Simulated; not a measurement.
# H_i (bond centre, by S) in ZnS (F-43m), charge −1

One charge state (−1) of a hydrogen interstitial in ZnS (F-43m), run in a cell of 54 host atoms with 1 H put in.

Main program and level: unnamed code; plane-wave PAW DFT, r2SCAN; relaxation and single points of a defect supercell at fixed charge in a uniform background.

## Step 1: The starting structure

The cell holds 55 atoms: 27 Zn, 27 S and 1 H. Cell: a = 11.435 Å, b = 11.435 Å, c = 11.435 Å, α = 60.0°, β = 60.0°, γ = 60.0°. It derives from ZnS (space group F-43m). Nearest the centre at fractional (0.292, 0.625, 0.625): H55 at 0.00 Å, Zn35 at 1.17 Å, S10 at 1.17 Å, S28 at 2.94 Å, S16 at 2.94 Å, S12 at 2.94 Å, Zn29 at 2.94 Å, Zn33 at 2.94 Å. The cell carries charge −1.

As a file:

```xyz
55
Lattice="0.0000 8.0855 8.0855 8.0855 0.0000 8.0855 8.0855 8.0855 0.0000" Properties=species:S:1:pos:R:3 pbc="T T T"
Zn    0.0000    0.0000    0.0000
S     4.0427    4.0427    4.0427
Zn    2.6952    2.6952    0.0000
S     6.7379    6.7379    4.0427
Zn    5.3903    5.3903    0.0000
S     9.4331    9.4331    4.0427
Zn    2.6952    0.0000    2.6952
S     6.7379    4.0427    6.7379
Zn    5.3903    2.6952    2.6952
S     9.4331    6.7379    6.7379
Zn    8.0855    5.3903    2.6952
S    12.1282    9.4331    6.7379
Zn    5.3903    0.0000    5.3903
S     9.4331    4.0427    9.4331
Zn    8.0855    2.6952    5.3903
S    12.1282    6.7379    9.4331
Zn   10.7806    5.3903    5.3903
S    14.8234    9.4331    9.4331
Zn    0.0000    2.6952    2.6952
S     4.0427    6.7379    6.7379
Zn    2.6952    5.3903    2.6952
S     6.7379    9.4331    6.7379
Zn    5.3903    8.0855    2.6952
S     9.4331   12.1282    6.7379
Zn    2.6952    2.6952    5.3903
S     6.7379    6.7379    9.4331
Zn    5.3903    5.3903    5.3903
S     9.4331    9.4331    9.4331
Zn    8.0855    8.0855    5.3903
S    12.1282   12.1282    9.4331
Zn    5.3903    2.6952    8.0855
S     9.4331    6.7379   12.1282
Zn    8.0855    5.3903    8.0855
S    12.1282    9.4331   12.1282
Zn   10.7806    8.0855    8.0855
S    14.8234   12.1282   12.1282
Zn    0.0000    5.3903    5.3903
S     4.0427    9.4331    9.4331
Zn    2.6952    8.0855    5.3903
S     6.7379   12.1282    9.4331
Zn    5.3903   10.7806    5.3903
S     9.4331   14.8234    9.4331
Zn    2.6952    5.3903    8.0855
S     6.7379    9.4331   12.1282
Zn    5.3903    8.0855    8.0855
S     9.4331   12.1282   12.1282
Zn    8.0855   10.7806    8.0855
S    12.1282   14.8234   12.1282
Zn    5.3903    5.3903   10.7806
S     9.4331    9.4331   14.8234
Zn    8.0855    8.0855   10.7806
S    12.1282   12.1282   14.8234
Zn   10.7806   10.7806   10.7806
S    14.8234   14.8234   14.8234
H    10.1069    7.4117    7.4117
```

Known beforehand: the electronic dielectric constant, 6.09, and the static one, 9.21, computed on the host (DFPT, PBEsol, on the r2SCAN cell), and a cell off the functional's own equilibrium shifts the ionic part.

The cell's shortest repeat is 11.4 Å.

## Step 2: Geometry, r2SCAN

Random displacements of about 0.05 Å break the site symmetry at the start, so that the relaxation can reach a distorted minimum if there is one. Forces are taken at one point at (¼, ¼, ¼). The cell holds 1 electron more than the neutral one, with a uniform background that keeps it neutral on the whole.

The input, qm1.relax/input.yaml:

```yaml
crystal:
  lattice:
    - [0.0, 2.69516123, 2.69516123]
    - [2.69516123, 0.0, 2.69516123]
    - [2.69516123, 2.69516123, 0.0]
  atoms:
    - { symbol: Zn, position: [0.0, 0.0, 0.0] }
    - { symbol: S, position: [0.75, 0.75, 0.75] }
  supercell: [3, 3, 3]
  defects: [{ interstitial: { symbol: H, position: [0.291667, 0.625, 0.625] } }]
total_charge: -1
basis:
  ecutwfc: 500
  xc_grid: 2
hamiltonian:
  xc: r2scan
  pseudopotentials: { kind: paw, paw: { folder: soft_1 } }
kpoints:
  mp_grid: { grid: [1, 1, 1], shift: [0.25, 0.25, 0.25] }
scf:
  occupations: { method: fixed }
  max_iter: 100
output:
  forces: true
  charged_corrections: { epsilon: 6.09, static_epsilon: 9.21 }
relax:
  f_tol: 0.02
  max_steps: 80
  random_displacement: { amplitude: 0.05, seed: 408 }
checkpoint:
  write: "../qm1.relax.run"
  compress: false
  write_wavefunctions: true
  write_every: 100000
```

Started as:

```
$ dft run input.yaml --threads 4 --pin off --max-ram 15073MiB --backend cpu --events-out ev --progress --plain --runs-dir out
```

Numbers of over 12 decimals in the logs are rounded to 6 here.

Log:

```text
[... repeated set-up lines and file paths are left out, and long positions are rounded to six places ...]
Engine: dft, aarch64-unknown-linux-gnu
Pseudopotentials: kind: paw
Pseudopotential: Zn, paw, valence charge 12, recommended cutoff 500 eV (meta_gga), soft_1/Zn.paw
Pseudopotential: S, paw, valence charge 6, recommended cutoff 500 eV (meta_gga), soft_1/S.paw
Pseudopotential: H, paw, valence charge 1, recommended cutoff 500 eV (meta_gga), soft_1/H.paw
Functional definition: r2SCAN
  parameter k0 = 0.174
  parameter k1 = 0.065
  parameter a1 = 4.9479
  exchange = r2scan_x(k0 = k0, k1 = k1, a1 = a1)
  correlation = r2scan_c
Crystal: 55 atoms, lattice volume = 1057.178 Å³
Basis set: ecut = 500 eV, 26813 PW (Γ), exchange–correlation on 180×180×180 points (8 copies of the dense FFT grid, shifted against one another)
Bands: 299, of which v1, the nominal top of the filled ones, is band 244 counted from 1 (243 counted from 0)
Symmetry: 1 space group operations
k-points: 1
Non-local potential: Zn, projectors of the file, l = 0: 2, l = 1: 2, l = 2: 3, l = 3: 1
Non-local potential: S, projectors of the file, l = 0: 2, l = 1: 2, l = 2: 1
Non-local potential: H, projectors of the file, l = 0: 2, l = 1: 1
PAW form: soft (Blöchl's): semilocal exchange-correlation on the pseudo side does not see the compensation charge
PAW frozen core: Zn, regenerated for the run's functional (the file was generated under x = pbe(κ = 0.804, μ = 0.219515), c = pbe(β = 0.066725))
PAW frozen core: S, regenerated for the run's functional (the file was generated under x = pbe(κ = 0.804, μ = 0.219515), c = pbe(β = 0.066725))
PAW one-centre angular grid: Zn, 590 points (default); XC on 160 Gauss nodes
PAW one-centre angular grid: S, 302 points (default); XC on 160 Gauss nodes
PAW one-centre angular grid: H, 302 points (default); XC on 160 Gauss nodes
Initial density: superposition of atomic densities (chi_scale 0.1, normalization cell, long waves kept (reshape's long-wave potential 0.02 eV rms))
Initial wavefunctions: pseudopotential atomic-orbital guess
Functional: x = r2scan, c = r2scan; τ floored in thin density (d = 2e-4 eV/Å³)
iter 1 solved again at ethr=2.89e-3 eV; its pass at ethr=3.10e-3 eV (dr2=1.41e1 eV) is discarded
SCF iter   1: F=—  HF=-114300.719531 eV  |F-HF|=—  |Δ(HF+E_count)|=         —  Δρ=4.68e-2  dr2=1.41e1  dr2_τ=5.55e-1  ethr=2.89e-3  ⟨swp⟩=1.0  Hψ=1605  notcnv=0  defer=51
preconditioner: auto → Resta (q_TF=auto, 2.398 Å⁻¹)  ε∞=5.5  [insulator: Δε(μ)=0.661 eV  Ē_g=11.872 eV  n_scr=258 (ndim 8)  ℏωp=25.2 eV  f_vac=0.000  ε∞_Penn≈5.5]
SCF iter   2: F=—  HF=-114299.991207 eV  |F-HF|=—  |Δ(HF+E_count)|=   7.28e-1  Δρ=1.95e-2  dr2=3.21e0  dr2_τ=4.31e-2  ethr=2.89e-3  ⟨swp⟩=3.0  Hψ=465  notcnv=0  defer=52
SCF iter   3: F=—  HF=-114300.247194 eV  |F-HF|=—  |Δ(HF+E_count)|=   2.56e-1  Δρ=1.26e-2  dr2=1.01e0  dr2_τ=1.31e-2  ethr=6.57e-4  ⟨swp⟩=3.0  Hψ=500  notcnv=0  defer=52
SCF iter   4: F=—  HF=-114300.068261 eV  |F-HF|=—  |Δ(HF+E_count)|=   1.79e-1  Δρ=3.02e-3  dr2=6.91e-2  dr2_τ=1.31e-3  ethr=2.06e-4  ⟨swp⟩=3.0  Hψ=573  notcnv=0  defer=53
SCF iter   5: F=—  HF=-114300.083197 eV  |F-HF|=—  |Δ(HF+E_count)|=   1.49e-2  Δρ=7.80e-4  dr2=5.97e-3  dr2_τ=3.62e-4  ethr=1.42e-5  ⟨swp⟩=3.0  Hψ=713  notcnv=0  defer=53
SCF iter   6: F=—  HF=-114300.084164 eV  |F-HF|=—  |Δ(HF+E_count)|=   9.68e-4  Δρ=4.37e-4  dr2=1.36e-3  dr2_τ=2.20e-5  ethr=1.22e-6  ⟨swp⟩=3.0  Hψ=712  notcnv=0  defer=53
SCF iter   7: F=—  HF=-114300.083832 eV  |F-HF|=—  |Δ(HF+E_count)|=   3.33e-4  Δρ=1.94e-4  dr2=3.20e-4  dr2_τ=4.54e-6  ethr=2.78e-7  ⟨swp⟩=3.0  Hψ=629  notcnv=0  defer=53
SCF iter   8: F=—  HF=-114300.083910 eV  |F-HF|=—  |Δ(HF+E_count)|=   7.81e-5  Δρ=5.84e-5  dr2=5.67e-5  dr2_τ=1.43e-6  ethr=6.56e-8  ⟨swp⟩=3.0  Hψ=498  notcnv=0  defer=53
SCF iter   9: F=-114300.083917 eV  HF=-114300.083919 eV  |F-HF|=2.15e-6  |Δ(HF+E_count)|=   9.23e-6  Δρ=2.22e-5  dr2=3.11e-6  dr2_τ=1.03e-7  ethr=2.05e-9  ⟨swp⟩=4.0  Hψ=1335  notcnv=0
SCF 1 converged in 9 iterations: F = -114300.083917 eV  dr2 = 3.11e-6
  greatest PAW one-centre occupation: 0.984 electrons in one spin orbital (limit 2), on the Zn atom at site 34 (counted from 0), in its partial waves of l = 2
relax step   1: F+E_penalty+E_count = -114300.08391673 eV  Δ(F+E_penalty+E_count) = +0.000e0 eV  max|allowed force component| = 8.904e0 eV/Å  Δτ_max = 0.0000 Å  (9 SCF iters, dr2 threshold 1.00e-5 eV, accepted)
[... the SCF cycles and remarks between the steps are left out from here to the last step ...]
relax step   2: F+E_penalty+E_count = -114302.89397633 eV  Δ(F+E_penalty+E_count) = -2.810e0 eV  max|allowed force component| = 4.623e0 eV/Å  Δτ_max = 0.1203 Å  (7 SCF iters, dr2 threshold 1.00e-4 eV, accepted)
relax step   3: F+E_penalty+E_count = -114304.52284716 eV  Δ(F+E_penalty+E_count) = -1.629e0 eV  max|allowed force component| = 1.829e0 eV/Å  Δτ_max = 0.2000 Å  (9 SCF iters, dr2 threshold 1.00e-4 eV, accepted)
relax step   4: F+E_penalty+E_count = -114305.19310735 eV  Δ(F+E_penalty+E_count) = -6.703e-1 eV  max|allowed force component| = 1.192e0 eV/Å  Δτ_max = 0.1948 Å  (8 SCF iters, dr2 threshold 1.00e-4 eV, accepted)
relax step   5: F+E_penalty+E_count = -114305.54949710 eV  Δ(F+E_penalty+E_count) = -3.564e-1 eV  max|allowed force component| = 8.833e-1 eV/Å  Δτ_max = 0.1948 Å  (6 SCF iters, dr2 threshold 1.00e-4 eV, accepted)
relax step   6: F+E_penalty+E_count = -114305.82816806 eV  Δ(F+E_penalty+E_count) = -2.787e-1 eV  max|allowed force component| = 4.762e-1 eV/Å  Δτ_max = 0.1914 Å  (6 SCF iters, dr2 threshold 1.00e-4 eV, accepted)
relax step   7: F+E_penalty+E_count = -114306.02931263 eV  Δ(F+E_penalty+E_count) = -2.011e-1 eV  max|allowed force component| = 3.362e-1 eV/Å  Δτ_max = 0.2000 Å  (6 SCF iters, dr2 threshold 6.59e-5 eV, accepted)
relax step   8: F+E_penalty+E_count = -114306.12502491 eV  Δ(F+E_penalty+E_count) = -9.571e-2 eV  max|allowed force component| = 1.990e-1 eV/Å  Δτ_max = 0.1948 Å  (6 SCF iters, dr2 threshold 3.29e-5 eV, accepted)
relax step   9: F+E_penalty+E_count = -114306.14121147 eV  Δ(F+E_penalty+E_count) = -1.619e-2 eV  max|allowed force component| = 9.587e-2 eV/Å  Δτ_max = 0.1100 Å  (6 SCF iters, dr2 threshold 1.39e-5 eV, accepted)
relax step  10: F+E_penalty+E_count = -114306.14941977 eV  Δ(F+E_penalty+E_count) = -8.208e-3 eV  max|allowed force component| = 4.108e-2 eV/Å  Δτ_max = 0.0276 Å  (6 SCF iters, dr2 threshold 2.13e-6 eV, accepted)
SCF iter   1: F=—  HF=-114306.146867 eV  |F-HF|=—  |Δ(HF+E_count)|=         —  Δρ=3.39e-4  dr2=8.54e-4  dr2_τ=3.27e-3  ethr=1.22e-6  ⟨swp⟩=5.0  Hψ=759  notcnv=0  defer=53
SCF iter   2: F=—  HF=-114306.150051 eV  |F-HF|=—  |Δ(HF+E_count)|=   3.18e-3  Δρ=1.81e-4  dr2=1.81e-4  dr2_τ=8.07e-6  ethr=1.75e-7  ⟨swp⟩=2.0  Hψ=572  notcnv=0  defer=53
SCF iter   3: F=—  HF=-114306.150094 eV  |F-HF|=—  |Δ(HF+E_count)|=   4.29e-5  Δρ=7.33e-5  dr2=4.19e-5  dr2_τ=7.59e-7  ethr=3.71e-8  ⟨swp⟩=2.0  Hψ=339  notcnv=0  defer=53
SCF iter   4: F=—  HF=-114306.150740 eV  |F-HF|=—  |Δ(HF+E_count)|=   6.46e-4  Δρ=3.94e-5  dr2=1.03e-5  dr2_τ=9.35e-8  ethr=8.60e-9  ⟨swp⟩=2.0  Hψ=490  notcnv=0  defer=46
SCF iter   5: F=—  HF=-114306.150736 eV  |F-HF|=—  |Δ(HF+E_count)|=   4.00e-6  Δρ=9.72e-6  dr2=1.56e-6  dr2_τ=2.15e-8  ethr=2.10e-9  ⟨swp⟩=2.0  Hψ=470  notcnv=0  defer=46
SCF iter   6: F=-114306.150736 eV  HF=-114306.150736 eV  |F-HF|=1.28e-8  |Δ(HF+E_count)|=   7.28e-8  Δρ=2.09e-6  dr2=5.36e-8  dr2_τ=2.00e-9  ethr=2.05e-11  ⟨swp⟩=4.0  Hψ=1404  notcnv=0
SCF 11 converged in 6 iterations: F = -114306.150736 eV  dr2 = 5.36e-8
relax step  11: F+E_penalty+E_count = -114306.15073608 eV  Δ(F+E_penalty+E_count) = -1.316e-3 eV  max|allowed force component| = 1.424e-2 eV/Å  Δτ_max = 0.0073 Å  (6 SCF iters, accepted)
NSCF: frozen V_eff on 1 k-points
the band table was solved once a step of the walk had ended and its energy, with any forces and stress, was formed, with the checks that follow a solve (1322 applications of the Hamiltonian). They found nothing against the state; [...]
iter 1 solved again at ethr=1.10e-11 eV; its pass at ethr=3.10e-3 eV (dr2=5.36e-8 eV) is discarded
SCF iter   1: F=—  HF=-114306.150736 eV  |F-HF|=—  |Δ(HF+E_count)|=         —  Δρ=2.09e-6  dr2=5.35e-8  dr2_τ=2.00e-9  ethr=1.10e-11  ⟨swp⟩=1.0  Hψ=830  notcnv=0
SCF iter   2: F=-114306.150736 eV  HF=-114306.150736 eV  |F-HF|=6.07e-9  |Δ(HF+E_count)|=   1.30e-8  Δρ=1.28e-6  dr2=2.40e-8  dr2_τ=2.35e-10  ethr=1.10e-11  ⟨swp⟩=3.0  Hψ=787  notcnv=0
SCF 12 converged in 2 iterations: F = -114306.150736 eV  dr2 = 2.40e-8
NSCF: frozen V_eff on 1 k-points
the band table was solved once a step of the walk had ended and its energy, with any forces and stress, was formed, with the checks that follow a solve (908 applications of the Hamiltonian). They found nothing against the state; [...]
SCF converged after 2 iterations
Free energy (F): -114306.150736 eV
Harris-Foulkes:  -114306.150736 eV  (|F-HF|=6.07e-9)
Internal energy: -114306.150736 eV  (E = F + TS)
E sigma→0 (E₀):  -114306.150736 eV
Fermi energy:    7.024229 eV
--- Per-component energies (eV) ---
  E_band       = -22.596044
  E_kinetic    = 6844.860845
  E_local      = -61364.401988  (includes V_loc(G=0)·N_el)
  E_nonlocal   = 23246.478379
  E_hartree    = 23474.499208
  E_xc         = -4179.590077
  E_vxc        = -3825.053197  (∫ρ·V_xc dr)
  E_paw        = -68404.306308  (= ΣΔE_a)
  E_vpaw       = -12059.050974  (= ΣTr[D̂ρ^β])
  E_aug_tail   = 0.001796  (compensation charges beyond the density's cutoff)
  E_vtau       = 185.572229  (kinetic-family band-sum trace: ∫τ·v_τ [+ j·A + Jᵃ·Aᵃ] dr)
  E_ewald      = -33915.798234
  E_core_change = -7.894357  (= ΣΔE_core)
  E_smearing   = -0.000000  (= −TS)
  E_closure    = -0.000000  (closes the sum)
  E_deformation_potential = -11.944846  (in the stress; not in F)
  Σ components = -114306.150736   (vs F -114306.150736, Δ=0.00e0)
--- Forces (eV/Å), atoms counted from 1 ---
  atom   1  Zn     0.00381909     0.00257916     0.00281856
  atom   2  S      0.00871804     0.00305610     0.00100595
  [... 7 atoms left out ...]
  atom  10  S      0.00826646    -0.00100940     0.00576186
  [... 1 atom left out ...]
  atom  12  S      0.00245475     0.00265436     0.00371353
  [... 3 atoms left out ...]
  atom  16  S      0.00400484     0.00103368     0.00327068
  atom  17  Zn     0.00497384    -0.00385632    -0.00329052
  [... 10 atoms left out ...]
  atom  28  S      0.00364864    -0.00132532    -0.00218377
  atom  29  Zn    -0.00242971     0.00986181    -0.00218493
  [... 3 atoms left out ...]
  atom  33  Zn    -0.00299483    -0.00408818     0.00563527
  [... 1 atom left out ...]
  atom  35  Zn    -0.01424890    -0.00568791    -0.00916581
  [... 11 atoms left out ...]
  atom  47  Zn     0.00094677    -0.00348653    -0.00289260
  [... 7 atoms left out ...]
  atom  55  H      0.00475409     0.00438592     0.00411901
  max |Σ_I F_I| component: 1.27e-3 eV/Å
--- Charged-cell corrections in eV (Makov–Payne, q = -1.000 e, ε = 9.210) ---
  F (periodic)     = -114306.150736  (uncorrected; the corrections below are reported, never added to it)
  E_corr1          = +0.221642  (monopole, q²α_M/2εL)
  F Makov-Payne    = -114305.929094  (F + E_corr1; no measured alignment; for a localised charge, not one spread in a band: unchecked)
  no potential alignment in this run, which stands beside a crystal: run the host's input off dft write-host-input, and read the two finished runs by dft place-levels (neither reads a slab, a wire or a sheet, whose cell leaves a vacuum)
--- Band table (eV) ---
  k-point 0: bands = ["-8.1031", "-7.7181", "-7.5157", "-7.5157", [... 291 left out ...] "12.9061", "12.9061", "12.9353", "12.9361"]
--- Relaxed structure (11 steps of the walk, 11 accepted, 0 SCFs on fresh bases) ---
  F+E_penalty+E_count = -114306.15073608 eV   max|allowed force component| = 1.424e-2 eV/Å
  atoms:
    - { symbol: Zn, position: [0.002742, 0.001275, 0.000970] }
    - { symbol: S, position: [0.251088, 0.249899, 0.249545] }
    [... 7 atoms left out ...]
    - { symbol: S, position: [0.205329, 0.538165, 0.537872] }
    [... 1 atom left out ...]
    - { symbol: S, position: [0.252103, 0.585035, 0.919460] }
    [... 3 atoms left out ...]
    - { symbol: S, position: [0.252121, 0.919783, 0.584704] }
    - { symbol: Zn, position: [-0.001443, 0.664718, 0.664442] }
    [... 10 atoms left out ...]
    - { symbol: S, position: [0.586802, 0.585036, 0.584689] }
    - { symbol: Zn, position: [0.331849, 0.331414, 0.664415] }
    [... 3 atoms left out ...]
    - { symbol: Zn, position: [0.331887, 0.664723, 0.331116] }
    [... 1 atom left out ...]
    - { symbol: Zn, position: [0.337108, 0.670310, 0.669881] }
    [... 11 atoms left out ...]
    - { symbol: Zn, position: [0.666942, 0.337216, 0.666858] }
    [... 7 atoms left out ...]
    - { symbol: H, position: [0.283988, 0.616775, 0.616767] }
```

Elapsed: 5.8 min, on 4 threads of Arm Neoverse V1, shared host; peak memory 2.9 GiB.

Step by step:

| step | energy less that of the first step (eV) | largest force component (eV/Å) |
| --- | --- | --- |
| 1 | 0.0000 | 8.9037 |
| 2 | -2.8101 | 4.6225 |
| 3 | -4.4389 | 1.8293 |
| 4 | -5.1092 | 1.1919 |
| 5 | -5.4656 | 0.8833 |
| 6 | -5.7443 | 0.4762 |
| 7 | -5.9454 | 0.3362 |
| 8 | -6.0411 | 0.1990 |
| 9 | -6.0573 | 0.0959 |
| 10 | -6.0655 | 0.0411 |
| 11 | -6.0668 | 0.0142 |

The atoms that moved most (Å, from the sites as typed, ahead of the random displacement, the mean shift of all atoms taken out):

| atom | dx | dy | dz | length |
| --- | --- | --- | --- | --- |
| S10 | -0.728 | -0.728 | -0.728 | 1.261 |
| H55 | -0.128 | -0.128 | -0.130 | 0.223 |
| S46 | 0.032 | -0.104 | -0.104 | 0.150 |
| S8 | -0.103 | -0.103 | 0.032 | 0.150 |
| S4 | -0.103 | 0.032 | -0.103 | 0.149 |
| Zn35 | 0.060 | 0.058 | 0.059 | 0.102 |
| S18 | 0.036 | 0.039 | 0.039 | 0.065 |
| S34 | 0.039 | 0.039 | 0.035 | 0.065 |

The largest force component ends at 0.0142 eV/Å, within the tolerance of 0.02 eV/Å. The energy fell by 6.07 eV, counted from the randomly displaced start.

Neighbours of H55 at the end:

| atom | distance (Å) |
| --- | --- |
| Zn35 | 1.492 |
| S10 | 2.205 |
| Zn29 | 2.825 |
| Zn17 | 2.825 |
| Zn33 | 2.827 |
| S12 | 3.140 |
| S28 | 3.140 |
| S16 | 3.142 |

(Continued in part 2 of 2.)

[Logs are printed without paths, hosts, clocks, repeated set-up lines and the standing remarks that a program may print on its own settings, such as how far it seeks lower states.]

[Hosts, paths, dates, database ids (printed as entryN), source tags and the programs' standing remarks are cut or masked in the printed files.]

[A defect's name tells the site on which it was built; relaxed atoms can leave that site.]

[For some hosts the program warned that the k-mesh of the response run may be too coarse for force constants and the static dielectric constant; such warnings are not shown here.]
